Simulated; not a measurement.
# MgO (Fm-3m): Sb_Mg, q = +1, part 2 of 2

Wanted: the geometry of Sb_Mg at charge +1 in MgO (Fm-3m), and the states that it brings. We take a cell of 54 host atoms with 1 Mg taken out and 1 Sb put in.

Plane-wave PAW DFT, r2SCAN; relaxation and single points of a defect supercell at fixed charge in a uniform background.

So far: The structure; Geometry, r2SCAN.

### 3. Single point on the relaxed structure

Level of this step: plane-wave PAW DFT, r2SCAN; single point of a charged defect supercell on the structure relaxed with r2SCAN; PAW set soft_1.

The relaxed structure is kept and the sampling changed to a 2×2×2 shifted mesh. This run also reports how far each state near the gap is spread.

The sampling is now a 2×2×2 shifted mesh.

The input, qp1.point/input.yaml:

```yaml
crystal:
  checkpoint: "../qp1.relax.run"
  host: checkpoint
total_charge: 1
basis:
  ecutwfc: 500
  xc_grid: 2
hamiltonian:
  xc: r2scan
  pseudopotentials: { kind: paw, paw: { folder: soft_1 } }
kpoints:
  mp_grid: { grid: [2, 2, 2], shift: [0.5, 0.5, 0.5] }
scf:
  occupations: { method: fermi_dirac, width: 0.01 }
  max_iter: 80
output:
  forces: true
  eigenvalues: true
  charged_corrections:
    epsilon: 3.24
    static_epsilon: 10.37
    defect_position: [0.666667, 0.666667, 0.333333]
  eigenstates: { localisation: true }
  populations: true
  band_densities: [{ bands: [v1, v1] }, { bands: [c1, c1] }]
  write_density: true
  write_potential: true
  volumetric_format: npy
  elf: true
checkpoint:
  read: "../qp1.relax.run"
  write: "../qp1.point.run"
  compress: false
  write_wavefunctions: false
  write_every: 100000
```

Started as:

```console
dft run input.yaml --threads 4 --pin off --max-ram 7536MiB --backend cpu --events-out ev --progress --plain --runs-dir out
```

Numbers of over 12 decimals in the logs are rounded to 6 here.

Output:

```text
[...]
crystal.checkpoint: the structure is that of <dir>, a `relax` run, at its step 5: its result, under r2scan at a charge of 1 e; 54 atoms read, 0 with a starting moment; crystal.structure_sha256 for this input is
[...]
Crystal: 54 atoms, lattice volume = 502.776 Å³
Basis set: ecut = 500 eV, 12675 PW (Γ), exchange–correlation on 144×144×144 points (8 copies of the dense FFT grid, shifted against one another)
Bands: 272, of which v1, the nominal top of the filled ones, is band 218 counted from 1 (217 counted from 0)
Symmetry: 1 space group operations
[...]
k-points: 4 of 8 (time reversal used)
[...]
Stability of the state it starts from, as read at its close in the unpolarized treatment: not read negative (Ritz values of 1 − χ₀K, real part plus size of imaginary part, from 1.1 to 2.2, by its mixing steps under no symmetry)
[...]
SCF iter   6: F=-72031.195585 eV  HF=-72031.195585 eV  |F-HF|=2.66e-8  |Δ(HF+E_count)|=   1.34e-7  Δρ=5.57e-6  dr2=8.97e-8  dr2_τ=1.36e-8  ethr=2.29e-11  ⟨swp⟩=11.0  Hψ=8146  notcnv=0
SCF 1 converged in 6 iterations: F = -72031.195585 eV  dr2 = 8.97e-8
[...]
SCF converged after 6 iterations
Free energy (F): -72031.195585 eV
[...]
Internal energy: -72031.195585 eV  (E = F + TS)
E sigma→0 (E₀):  -72031.195585 eV
Fermi energy:    12.452017 eV
[...]
--- Forces (eV/Å), atoms counted from 1 ---
  atom   1  Mg     0.00199376     0.00394714    -0.01951863
  atom   2  O      0.00241549     0.00216674     0.00223515
  [... 18 atoms left out ...]
  atom  21  Mg    -0.01961402     0.01942949    -0.00159914
  [... 6 atoms left out ...]
  atom  28  O     -0.01179710    -0.02620329    -0.12531055
  [... 3 atoms left out ...]
  atom  32  O     -0.02116998    -0.12486114    -0.02570595
  [... 1 atom left out ...]
  atom  34  O      0.12569322     0.02054334     0.01135860
  [... 4 atoms left out ...]
  atom  39  Mg    -0.01608169     0.00412962    -0.01621891
  [... 4 atoms left out ...]
  atom  44  O     -0.12529421    -0.02068753    -0.01135575
  [... 1 atom left out ...]
  atom  46  O      0.01987338     0.12523864     0.02624112
  [... 3 atoms left out ...]
  atom  50  O      0.01081280     0.02571428     0.12599673
  atom  51  Sb    -0.00067729     0.00038856     0.00087891
  [... 1 atom left out ...]
  atom  53  Mg    -0.01526313    -0.01468053     0.00250267
  [... 1 atom left out ...]
  max |Σ_I F_I| component: 1.35e-2 eV/Å
--- Charged-cell corrections in eV (Makov–Payne, q = +1.000 e, ε = 3.240 of the electrons, 10.370 with the ions) ---
[...]
E_corr1          = +0.807157  (monopole, q²α_M/2εL)
  F Makov-Payne    = n/a  (the rows are of the electrons' constant alone; dft place-levels tells what screens the charge)
[...]
--- Band table (eV) ---
[...]
[... further k-points left out ...]
--- Löwdin populations: 54 sites ---
  site symbol       q [e]
     0     Mg      8.4294
     1      O      7.4234
  [... 18 atoms left out ...]
    20     Mg      8.4289
  [... 6 atoms left out ...]
    27      O      7.2689
  [... 3 atoms left out ...]
    31      O      7.2690
  [... 1 atom left out ...]
    33      O      7.2689
  [... 4 atoms left out ...]
    38     Mg      8.4290
  [... 4 atoms left out ...]
    43      O      7.2690
  [... 1 atom left out ...]
    45      O      7.2689
  [... 3 atoms left out ...]
    49      O      7.2690
    50     Sb     13.7207
  [... 1 atom left out ...]
    52     Mg      8.4290
  [... 1 atom left out ...]
  spilling = 0.008298 (of n_electrons = 436.000000)
--- Band densities, each state counted as filled ---
  window                                       electrons  max residual (eV)  cut levels
  bands: [v1, v1]                               2.000000            8.3e-10           0
  bands: [c1, c1]                               2.000000             9.7e-5           0
```

Run time: 52 s. Hardware: 4 threads of Arm Neoverse V2, shared host; peak memory 3.4 GiB; 3.4 min of CPU time.

Reading the cycles: dr2 is the Hartree energy of the density residual (eV), the measure of convergence; HF is the Harris–Foulkes estimate of the energy, which meets the free energy F at convergence.

Under r2SCAN at a 2×2×2 shifted mesh the largest force component on this structure is 0.13 eV/Å, so it isn't at rest in these settings.

States next to the filling edge at the first k-point, on the run's own zero (eigenstates.tsv). The participation number counts the atoms that a state is spread over, of 54; bands count from 0.

| spin | band | energy (eV) | occupation | participation | largest share on | share |
| --- | --- | --- | --- | --- | --- | --- |
| both | 212 | 7.646 | 2.00 | 27.6 | O12 | 0.05 |
| both | 213 | 7.773 | 2.00 | 25.5 | O24 | 0.06 |
| both | 214 | 7.773 | 2.00 | 25.5 | O12 | 0.07 |
| both | 215 | 8.052 | 2.00 | 27.7 | O26 | 0.05 |
| both | 216 | 8.052 | 2.00 | 27.6 | O26 | 0.05 |
| both | 217 | 10.460 | 2.00 | 7.5 | Sb51 | 0.27 |
| both | 218 | 14.271 | 0.00 | 15.0 | Sb51 | 0.21 |
| both | 219 | 14.626 | 0.00 | 7.3 | Sb51 | 0.32 |
| both | 220 | 14.636 | 0.00 | 7.3 | Sb51 | 0.31 |
| both | 221 | 14.865 | 0.00 | 34.3 | Sb51 | 0.11 |
| both | 222 | 16.491 | 0.00 | 49.5 | O26 | 0.03 |

Under r2SCAN at the first k-point of a 2×2×2 shifted mesh, the highest filled state is spread over 7 of 54 atoms, and the lowest empty one, 3.81 eV above it, is spread over 15 of 54 atoms.

Löwdin populations of the atoms near the centre, and their excess over far atoms of the same element, which can also hold differences between inequivalent host sites (the log counts sites from 0):

| atom | distance from the centre (Å) | electrons | excess |
| --- | --- | --- | --- |
| Sb51 | 0.01 | 13.721 | - |
| O34 | 2.21 | 7.269 | -0.155 |
| O50 | 2.21 | 7.269 | -0.155 |
| O32 | 2.21 | 7.269 | -0.155 |
| O46 | 2.22 | 7.269 | -0.155 |
| O28 | 2.22 | 7.269 | -0.155 |
| O44 | 2.22 | 7.269 | -0.155 |
| Mg39 | 3.03 | 8.429 | -0.003 |

Smooth density of the highest filled band in the ac plane at fractional y = 0.667, through the centre, with atoms of Mg and Sb within 0.45 Å of it.

Values in Å⁻³, 13 rows by 16 columns, each cell a mean:
```
 0.00  0.00  0.00  0.00  0.00  0.00  0.00  0.00  0.00  0.00  0.00  0.00  0.00  0.00  0.00  0.00
 0.00  0.00  0.00  0.00  0.00  0.00  0.00  0.00  0.00  0.00  0.00  0.00  0.00  0.00  0.00  0.00
 0.00  0.00  0.00  0.00  0.00  0.00  0.00  0.00  0.00  0.00  0.00  0.00  0.00  0.00  0.00  0.00
 0.00  0.00  0.00  0.00  0.00  0.00  0.00  0.00  0.00  0.00  0.00  0.00  0.00  0.00  0.00  0.00
 0.00  0.00  0.00  0.00  0.00  0.00  0.00  0.00  0.00  0.00  0.00  0.00  0.00  0.00  0.00  0.00
 0.00  0.00  0.00  0.00  0.00  0.00  0.00  0.00  0.00  0.00  0.00  0.00  0.00  0.00  0.00  0.00
 0.00  0.00  0.00  0.00  0.00  0.00  0.00  0.00  0.02  0.04  0.03  0.01  0.00  0.00  0.00  0.00
 0.00  0.00  0.00  0.00  0.00  0.00  0.00  0.00  0.05  0.11  0.07  0.08  0.02  0.00  0.00  0.00
 0.00  0.00  0.00  0.00  0.00  0.00  0.00  0.00  0.03  0.09 -0.13 -0.03  0.08  0.01  0.00  0.00
 0.00  0.00  0.00  0.00  0.00  0.00  0.00  0.00  0.00  0.04  0.08  0.07  0.10  0.03  0.00  0.00
 0.00  0.00  0.00  0.00  0.00  0.00  0.00  0.00  0.00  0.00  0.02  0.04  0.04  0.01  0.00  0.00
 0.00  0.00  0.00  0.00  0.00  0.00  0.00  0.00  0.00  0.00  0.00  0.00  0.00  0.00  0.00  0.00
 0.00  0.00  0.00  0.00  0.00  0.00  0.00  0.00  0.00  0.00  0.00  0.00  0.00  0.00  0.00  0.00
```
Columns run along a (8.9 Å), rows up along c (8.9 Å). Atoms in or near the plane, at fractional coordinates: Mg at (0.01, 0.99), Mg at (0.01, 0.33), Mg at (0.00, 0.67), Mg at (0.33, 0.00), Mg at (0.33, 0.33), Mg at (0.33, 0.67), Mg at (0.67, 0.99), Sb at (0.67, 0.33), Mg at (0.67, 0.67).

Smooth density of the lowest empty band in the ac plane at fractional y = 0.667, through the centre, with atoms of Mg and Sb within 0.45 Å of it.

Ten steps, logarithmic in the rise over the least value, from '0' (0.04 × 1e-2 Å⁻³) to '9' (9.81 × 1e-2 Å⁻³), each cell a mean:
```
2200000000000000220111110
0100000000000000010010110
0000000000000000000000000
0000000000000000000000000
0000000000000000000000000
0000000000000000000000000
0000000210111100210000000
0000000220122210120000000
0000000000233332100000000
0000000112344444321110000
0000000123456666543211000
0000000123467787765321100
0000000123467899886532110
0000000013468998888753210
0000000012467988888865310
2100000211357888998886430
0100000110246788898887541
1000000000134678888897642
2100000000123467889987643
2100000000012346788887643
2100000000001234567776543
1100000000000112445555442
1000000000000000123333321
1000000010000000001222210
```
Columns run along a (8.9 Å), rows up along c (8.9 Å). Atoms in or near the plane, at fractional coordinates: Mg at (0.01, 0.99), Mg at (0.01, 0.33), Mg at (0.00, 0.67), Mg at (0.33, 0.00), Mg at (0.33, 0.33), Mg at (0.33, 0.67), Mg at (0.67, 0.99), Sb at (0.67, 0.33), Mg at (0.67, 0.67).

Valence density in the ac plane at fractional y = 0.667, through the centre, with atoms of Mg and Sb within 0.45 Å of it. It is the smooth field of the valence electrons, not physical close to the nuclei.

Values in e/Å³, 13 rows by 16 columns, each cell a mean:
```
12  3  0  0  1  9  4  0  0  0  7  9  0  0  0  2
 0  0  0  0  0  0  0  0  0  0  0  0  0  0  0  0
 0  0  0  0  0  0  0  0  0  0  0  0  0  0  0  0
 5  0  0  0  5  9  1  0  0  2 11  3  0  0  0  7
16  2  0  0  3 16  4  0  0  0 11 11  0  0  0  6
 1  0  0  0  0  0  0  0  0  0  0  1  0  0  0  0
 0  0  0  0  0  0  0  0  0  0  0  0  0  0  0  0
 2  0  0  0  2  2  0  0  0  2  4  1  0  0  0  3
19  2  0  0  6 20  3  0  0  2 11  8  1  0  0  8
 4  1  0  0  0  3  2  0  0  0  2  4  1  0  0  0
 0  0  0  0  0  0  0  0  0  0  0  0  0  0  0  0
 0  0  0  0  1  0  0  0  0  0  0  0  0  0  0  0
12  1  0  0  5 16  2  0  0  2 14  5  0  0  0  8
```
Columns run along a (8.9 Å), rows up along c (8.9 Å). Atoms in or near the plane, at fractional coordinates: Mg at (0.01, 0.99), Mg at (0.01, 0.33), Mg at (0.00, 0.67), Mg at (0.33, 0.00), Mg at (0.33, 0.33), Mg at (0.33, 0.67), Mg at (0.67, 0.99), Sb at (0.67, 0.33), Mg at (0.67, 0.67).

From the caveats of place-levels on the r2SCAN run of this state at a 2×2×2 shifted mesh, each cut to its opening words:

- charge +1: it parts from the run at its places by a charge that spreads by about 1.6 Å along one vector (1.3 Å or more is wide), by its potential at epsilon 3.24, taken [...]
- charge +1: its alignment with the host at atomic sites is doubtful: the cell is too small to show whether the defect's potential has decayed: take a larger one

### 4. Results

```json
{
  "charge": "+1",
  "total moment": "none, the run has no spin polarisation",
  "energy gained in the first finished relaxation of this state as set up": "2.41 eV, from the randomly displaced start",
  "largest displacement from the ideal sites": "0.11 Å",
  "neighbours of Sb51": "O 2.21, O 2.21, O 2.21, O 2.21, O 2.21, O 2.21 Å",
  "move of Sb51 off its site": "0.00 Å",
  "highest filled state at the first k-point": "spread over 7 of 54 atoms",
  "lowest empty state at the first k-point": "3.81 eV above it, spread over 15 of 54 atoms"
}
```

What this shows: At charge +1 the cell relaxes by 2.41 eV from its start (a figure that depends in part on that start) in its first finished relaxation; after the last one (r2SCAN) atoms stand up to 0.11 Å from the ideal sites; at the first k-point the highest filled state is spread over 7 of 54 atoms and the lowest empty one lies 3.81 eV above it. place-levels (r2SCAN) holds charge +1 at 0 μB, and puts (+2/+1) at 2.11 eV and (+1/0) at 5.30 eV above the valence top, with a gap of 5.68 eV. The energy fell by 2.410 eV from the randomly displaced start; against the sites as typed, O32 ends farthest off, by 0.11 Å, once the mean shift is taken out. Against a neutral run at the same places, place-levels reads the difference in charge as wide (1.56 Å where it is widest against the cell, wide from 1.26 Å); the carrier so read can be that of either run. What this leaves open: the images are only 8.9 Å apart; r2SCAN makes the gap too small and tends to spread out bound carriers; spin–orbit coupling, which can matter with heavy atoms, is left out; force components of up to 0.13 eV/Å remain in a run at the final settings.

[Logs are printed without paths, hosts, clocks, repeated set-up lines and the standing remarks that a program may print on its own settings, such as how far it seeks lower states.]

[Hosts, paths, dates, database ids (printed as entryN), source tags and the programs' standing remarks are cut or masked in the printed files.]

[A defect's name tells the site on which it was built; relaxed atoms can leave that site.]

[For some hosts the program warned that the k-mesh of the response run may be too coarse for force constants and the static dielectric constant; such warnings are not shown here.]
